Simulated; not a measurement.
# The hydrogen interstitial H_i (bond centre, by O) in ZnO (P6_3mc) at charge 0

One charge state (0) of a hydrogen interstitial in ZnO (P6_3mc), run in a cell of 72 host atoms with 1 H put in.

Program: an electronic-structure code. Level of theory: plane-wave PAW DFT, r2SCAN and HSE06; relaxation and single points of a defect supercell. Results are calculated unless marked as measured.

This is a report of a sequence of runs, with most program output left out.

## (1) The starting structure

The cell holds 73 atoms: 36 Zn, 36 O and 1 H. Cell: a = 9.705 Å, b = 9.705 Å, c = 10.424 Å, α = 90.0°, β = 90.0°, γ = 120.0°. It derives from ZnO (space group P6_3mc). Nearest the centre at fractional (0.500, 0.333, 0.470): H73 at 0.00 Å, O35 at 0.99 Å, Zn30 at 0.99 Å, Zn33 at 2.47 Å, O32 at 2.47 Å, O3 at 2.49 Å, Zn62 at 2.49 Å, O27 at 2.49 Å.

Screening for the image-charge correction: ε∞ = (5.30, 5.30, 5.34), ε0 = (10.11, 10.11, 10.97), computed on the host (DFPT, PBEsol).

The cell's shortest repeat is 9.7 Å.

Spin is on, and the cell's moment is fixed at 1 μB.

## (2) Geometry, r2SCAN

Each atom starts 0.05 Å or so off its site in a random direction: a symmetric start keeps its symmetry, and would miss off-centre moves and Jahn–Teller distortions. Forces are taken at one point at (¼, ¼, ¼). The electron count is odd, so at least one spin is unpaired; this run locks the moment at 1 μB.

q0_M1.relax/input.yaml

```yaml
crystal:
  lattice:
    - [3.23489536, 0.0, 0.0]
    - [-1.61744768, 2.80150156, 0.0]
    - [0.0, 0.0, 5.21220825]
  atoms:
    - { symbol: Zn, position: [0.666667, 0.333333, 0.500418] }
    - { symbol: Zn, position: [0.333333, 0.666667, 0.000418] }
    - { symbol: O, position: [0.666667, 0.333333, 0.879892] }
    - { symbol: O, position: [0.333333, 0.666667, 0.379892] }
  supercell: [3, 3, 2]
  defects:
    - { interstitial: { symbol: H, position: [0.5, 0.333333, 0.470078] } }
basis:
  ecutwfc: 500
  xc_grid: 2
hamiltonian:
  xc: r2scan
  pseudopotentials: { kind: paw, paw: { folder: soft_1 } }
kpoints:
  mp_grid: { grid: [1, 1, 1], shift: [0.25, 0.25, 0.25] }
magnetization:
  spin_polarized: true
  initial_magnetization: 1
  spin_locking: { lock_magnetization: hard }
scf:
  occupations: { method: fixed }
  max_iter: 100
output:
  forces: true
  charged_corrections:
    epsilon: [5.3, 5.3, 5.34]
    static_epsilon: [10.11, 10.11, 10.97]
    defect_position: [0.5, 0.333333, 0.470078]
relax:
  f_tol: 0.02
  max_steps: 60
  random_displacement: { amplitude: 0.05, seed: 8941 }
checkpoint:
  write: "../q0_M1.relax.run"
  compress: false
  write_wavefunctions: true
  write_every: 100000
```

On the command line:

```sh
$ dft run input.yaml --threads 32 --pin off --max-ram 84787MiB --backend cuda --events-out ev --progress --plain --runs-dir out --max-vram 78GiB
```

Wall time 22 s (1 × NVIDIA GB200 with 32 threads of Arm Neoverse V2, shared host); peak memory 2.3 GiB; 70 s of CPU time.

Step by step:

| step | energy less that of the first step (eV) | largest force component (eV/Å) |
| --- | --- | --- |
| 1 | 0.0000 | 27.4625 |
| 2 | -4.3598 | 12.1669 |
| 3 | -6.2241 | 6.1400 |
| 4 | -7.0696 | 2.7048 |
| 5 | -7.4770 | 1.0655 |
| 6 | -7.6175 | 1.2754 |
| 7 | -7.6224 | 1.5120 |
| 8 | -7.6853 | 0.1484 |
| 9 | -7.6851 | 0.2281 |
| 10 | -7.6941 | 0.0564 |
| 11 | -7.6950 | 0.0324 |
| 12 | -7.6954 | 0.0294 |
| 13 | -7.6951 | 0.0320 |
| 14 | -7.6955 | 0.0069 |

Relaxation steps 9, 13 were tried and not accepted.

The atoms that moved most (Å, from the sites as typed, ahead of the random displacement, the mean shift of all atoms taken out):

| atom | dx | dy | dz | length |
| --- | --- | --- | --- | --- |
| Zn30 | -0.004 | -0.655 | 0.313 | 0.726 |
| H73 | 0.010 | 0.163 | -0.375 | 0.409 |
| Zn33 | 0.001 | 0.091 | -0.237 | 0.254 |
| O35 | 0.006 | 0.193 | -0.139 | 0.238 |
| O32 | -0.002 | -0.043 | 0.119 | 0.127 |
| Zn5 | -0.063 | -0.022 | 0.088 | 0.111 |
| Zn29 | 0.061 | -0.023 | 0.087 | 0.109 |
| Zn62 | 0.082 | 0.037 | 0.031 | 0.096 |

The largest force component ends at 0.0069 eV/Å, within the tolerance of 0.02 eV/Å. The energy fell by 7.70 eV, counted from the randomly displaced start.

Neighbours of H73 at the end:

| atom | distance (Å) |
| --- | --- |
| O35 | 0.967 |
| Zn30 | 2.018 |
| Zn33 | 2.320 |
| Zn62 | 2.531 |
| Zn38 | 2.538 |
| O27 | 2.615 |
| O3 | 2.633 |
| O28 | 2.733 |

## (3) Single point

The relaxed structure is kept and the sampling changed to a 2×2×2 shifted mesh. This run also reports how far each state near the gap is spread, and the spin density at the nuclei.

The sampling is now a 2×2×2 shifted mesh.

q0_M1.semi/input.yaml

```yaml
crystal:
  checkpoint: "../q0_M1.relax.run"
  host: checkpoint
basis:
  ecutwfc: 500
  xc_grid: 2
hamiltonian:
  xc: r2scan
  pseudopotentials: { kind: paw, paw: { folder: soft_1 } }
kpoints:
  mp_grid: { grid: [2, 2, 2], shift: [0.5, 0.5, 0.5] }
magnetization:
  spin_polarized: true
  initial_magnetization: 1
  spin_locking: { lock_magnetization: hard }
scf:
  occupations: { method: fixed }
  max_iter: 100
output:
  forces: true
  charged_corrections:
    epsilon: [5.3, 5.3, 5.34]
    static_epsilon: [10.11, 10.11, 10.97]
    defect_position: [0.5, 0.333333, 0.470078]
  eigenvalues: true
  eigenstates: { localisation: true }
  efg: {}
checkpoint:
  read: "../q0_M1.relax.run"
  write: "../q0_M1.semi.run"
  compress: false
  write_wavefunctions: false
  write_every: 100000
```

It took 9.4 s on 1 × NVIDIA GB200 with 32 threads; peak memory 2.2 GiB; 2.1 min of CPU time.

Under r2SCAN at a 2×2×2 shifted mesh the largest force component on this structure is 0.06 eV/Å.

States next to the filling edge at the first k-point, on the run's own zero (eigenstates.tsv). The participation number counts the atoms that a state is spread over, of 73; bands count from 0.

| spin | band | energy (eV) | occupation | participation | largest share on | share |
| --- | --- | --- | --- | --- | --- | --- |
| down | 318 | 6.480 | 1.00 | 51.8 | O12 | 0.04 |
| down | 319 | 6.544 | 1.00 | 48.5 | O12 | 0.03 |
| down | 320 | 6.553 | 1.00 | 51.9 | O39 | 0.04 |
| down | 321 | 6.561 | 1.00 | 54.9 | O31 | 0.04 |
| down | 322 | 6.689 | 1.00 | 57.8 | O51 | 0.03 |
| down | 323 | 6.770 | 1.00 | 54.3 | O23 | 0.03 |
| down | 324 | 9.511 | 0.00 | 70.1 | Zn30 | 0.03 |
| down | 325 | 10.312 | 0.00 | 52.4 | Zn30 | 0.05 |
| down | 326 | 10.451 | 0.00 | 59.7 | Zn45 | 0.03 |
| down | 327 | 10.669 | 0.00 | 69.0 | H73 | 0.02 |
| down | 328 | 11.272 | 0.00 | 55.7 | Zn30 | 0.03 |
| up | 319 | 6.527 | 1.00 | 48.3 | O12 | 0.03 |
| up | 320 | 6.535 | 1.00 | 52.0 | O44 | 0.04 |
| up | 321 | 6.543 | 1.00 | 54.8 | O31 | 0.04 |
| up | 322 | 6.672 | 1.00 | 57.8 | O51 | 0.03 |
| up | 323 | 6.753 | 1.00 | 54.2 | O23 | 0.03 |
| up | 324 | 9.467 | 1.00 | 69.7 | Zn30 | 0.03 |
| up | 325 | 10.264 | 0.00 | 51.8 | Zn30 | 0.05 |
| up | 326 | 10.412 | 0.00 | 59.7 | Zn45 | 0.03 |
| up | 327 | 10.628 | 0.00 | 68.7 | H73 | 0.02 |
| up | 328 | 11.229 | 0.00 | 55.6 | Zn30 | 0.03 |
| up | 329 | 11.340 | 0.00 | 58.7 | O55 | 0.03 |

The largest moments in the atoms' spheres: O3 0.01, O27 0.01, O32 0.01, O19 0.01, O24 0.01, O51 0.01 μB.

Isotropic hyperfine couplings from the contact spin densities (Fermi contact term with core polarisation, no dipolar part), the largest:

| atom | isotope | distance from the centre (Å) | contact spin density (e/Å³) | A (MHz) |
| --- | --- | --- | --- | --- |
| Zn30 | 67Zn | 1.71 | 1.47 | 61.2 |
| O3 | 17O | 2.52 | 0.638 | -57.3 |
| O27 | 17O | 2.51 | 0.632 | -56.7 |
| O32 | 17O | 2.60 | 0.612 | -54.9 |
| O19 | 17O | 4.68 | 0.508 | -45.6 |
| O48 | 17O | 4.66 | 0.506 | -45.5 |
| O24 | 17O | 4.66 | 0.495 | -44.5 |
| O40 | 17O | 3.36 | 0.475 | -42.7 |
| O11 | 17O | 3.37 | 0.458 | -41.1 |
| O64 | 17O | 3.37 | 0.452 | -40.6 |

## (4) Relaxation, HSE06

A change of functional changes the forces, most of all where a carrier localises, so the structure is relaxed again under HSE06.

The sampling is now one point at (¼, ¼, ¼).

q0_M1.hrelax/input.yaml

```yaml
crystal:
  checkpoint: "../q0_M1.relax.run"
  host: checkpoint
basis:
  ecutwfc: 420
  xc_grid: 2
hamiltonian:
  xc: hse06
  pseudopotentials: { kind: paw, paw: { folder: soft_1 } }
kpoints:
  mp_grid: { grid: [1, 1, 1], shift: [0.25, 0.25, 0.25] }
magnetization:
  spin_polarized: true
  initial_magnetization: 1
  spin_locking: { lock_magnetization: hard }
scf:
  occupations: { method: fixed }
  max_iter: 100
output:
  forces: true
  charged_corrections:
    epsilon: [5.3, 5.3, 5.34]
    static_epsilon: [10.11, 10.11, 10.97]
    defect_position: [0.5, 0.333333, 0.470078]
relax:
  f_tol: 0.03
  max_steps: 40
  escape_saddle: false
checkpoint:
  write: "../q0_M1.hrelax.run"
  compress: false
  write_wavefunctions: true
  write_every: 100000
```

Run time: 27 s. Hardware: 1 × NVIDIA GB200 with 32 threads; peak memory 2.8 GiB; 2.1 min of CPU time.

Relaxation path:

| step | energy less that of the first step (eV) | largest force component (eV/Å) |
| --- | --- | --- |
| 1 | 0.0000 | 0.3430 |
| 2 | -0.0019 | 0.0949 |
| 3 | -0.0024 | 0.0289 |

The atoms that moved most (Å):

| atom | dx | dy | dz | length |
| --- | --- | --- | --- | --- |
| H73 | 0.000 | 0.002 | -0.022 | 0.022 |
| O35 | 0.000 | -0.004 | -0.003 | 0.005 |

The largest force component ends at 0.0289 eV/Å, within the tolerance of 0.03 eV/Å. The energy fell by 0.00 eV.

Neighbours of H73 at the end:

| atom | distance (Å) |
| --- | --- |
| O35 | 0.960 |
| Zn30 | 2.029 |
| Zn33 | 2.299 |
| Zn62 | 2.533 |
| Zn38 | 2.539 |
| O27 | 2.616 |
| O3 | 2.633 |
| O28 | 2.715 |

## (5) Single point on the relaxed structure

This run also reports how far each state near the gap is spread, and the spin density at the nuclei.

q0_M1.hyb/input.yaml

```yaml
crystal:
  checkpoint: "../q0_M1.hrelax.run"
  host: checkpoint
basis:
  ecutwfc: 420
  xc_grid: 2
hamiltonian:
  xc: hse06
  pseudopotentials: { kind: paw, paw: { folder: soft_1 } }
kpoints:
  mp_grid: { grid: [1, 1, 1], shift: [0.25, 0.25, 0.25] }
magnetization:
  spin_polarized: true
  initial_magnetization: 1
  spin_locking: { lock_magnetization: hard }
scf:
  occupations: { method: fixed }
  max_iter: 100
output:
  forces: true
  charged_corrections:
    epsilon: [5.3, 5.3, 5.34]
    static_epsilon: [10.11, 10.11, 10.97]
    defect_position: [0.5, 0.333333, 0.470078]
  eigenvalues: true
  eigenstates: { localisation: true }
  efg: {}
checkpoint:
  read: "../q0_M1.hrelax.run"
  write: "../q0_M1.hyb.run"
  compress: false
  write_wavefunctions: false
  write_every: 100000
```

Elapsed: 19 s, on 1 × NVIDIA GB200 with 32 threads; peak memory 2.9 GiB.

Under HSE06 at one point at (¼, ¼, ¼), the highest filled state is spin up, spread over 69 of 73 atoms, and the lowest empty one, 0.32 eV above it, is spin down, spread over 70 of 73 atoms.

The largest moments in the atoms' spheres: O3 0.01, O32 0.01, O27 0.01, O19 0.01, O64 0.01, O59 0.01 μB.

Isotropic hyperfine couplings from the contact spin densities (Fermi contact term with core polarisation, no dipolar part), the largest:

| atom | isotope | distance from the centre (Å) | contact spin density (e/Å³) | A (MHz) |
| --- | --- | --- | --- | --- |
| Zn30 | 67Zn | 1.71 | 1.71 | 71.0 |
| O3 | 17O | 2.51 | 0.775 | -69.6 |
| O27 | 17O | 2.51 | 0.751 | -67.4 |
| O32 | 17O | 2.60 | 0.688 | -61.8 |
| O48 | 17O | 4.66 | 0.574 | -51.5 |

## (6) Outcome

* charge: 0
* total moment: 1.00 μB, locked in the input
* energy gained in the first finished relaxation of this state as set up: 7.70 eV, from the start as set up
* largest displacement from the places given at the start (HSE06): 0.73 Å, counted against the far atoms
* neighbours of H73 (HSE06): O 0.96, Zn 2.03, Zn 2.30, Zn 2.53, Zn 2.54, O 2.62, O 2.63 Å
* states at the filling edge (r2SCAN, 2×2×2 shifted mesh): highest filled above lowest empty
* largest moment in an atom's sphere (r2SCAN, 2×2×2 shifted mesh): 0.01 μB on O3, 2.5 Å from the centre; 2 others come within a tenth of that
* highest filled state at the first k-point (HSE06, one point at (¼, ¼, ¼)): spin up, spread over 69 of 73 atoms
* lowest empty state at the first k-point (HSE06, one point at (¼, ¼, ¼)): 0.32 eV above it, spin down, spread over 70 of 73 atoms
* largest moment in an atom's sphere (HSE06, one point at (¼, ¼, ¼)): 0.01 μB on O3, 2.5 Å from the centre; 2 others come within a tenth of that

What this shows: At charge 0 the cell relaxes by 7.70 eV from its start (a figure that depends in part on that start) in its first finished relaxation; after the last one (HSE06) atoms stand up to 0.73 Å from the places given at the start; at the first k-point (HSE06, one point at (¼, ¼, ¼)) the highest filled state is spread over 69 of 73 atoms and the lowest empty one lies 0.32 eV above it. The energy fell by 7.695 eV from the randomly displaced start; against the sites as typed, Zn30 ends farthest off, by 0.73 Å, once the mean shift is taken out. Under r2SCAN at a 2×2×2 shifted mesh, the highest filled level lies above the lowest empty one, over k-points or spin channels, which fixed occupations don't describe. Under r2SCAN at a 2×2×2 shifted mesh, the place-levels run that reads this state adds a band-filling term of -0.79 eV, which it does where it finds carriers beyond a band edge of the host. Under r2SCAN the spin or a carrier reads as spread out; as far as it is, those hyperfine couplings shrink as the cell grows and aren't those of a centre alone. Under HSE06, from the first step to the last the energy fell by 0.002 eV, and the largest move was 0.022 Å (H73). Under HSE06 the spin or a carrier reads as spread out; as far as it is, those hyperfine couplings shrink as the cell grows and aren't those of a centre alone. What this leaves open (HSE06 results): one k-point off the zone centre stands for the whole zone.

[Logs are printed without paths, hosts, clocks, repeated set-up lines and the standing remarks that a program may print on its own settings, such as how far it seeks lower states.]

[Hosts, paths, dates, database ids (printed as entryN), source tags and the programs' standing remarks are cut or masked in the printed files.]

[A defect's name tells the site on which it was built; relaxed atoms can leave that site.]

[For some hosts the program warned that the k-mesh of the response run may be too coarse for force constants and the static dielectric constant; such warnings are not shown here.]
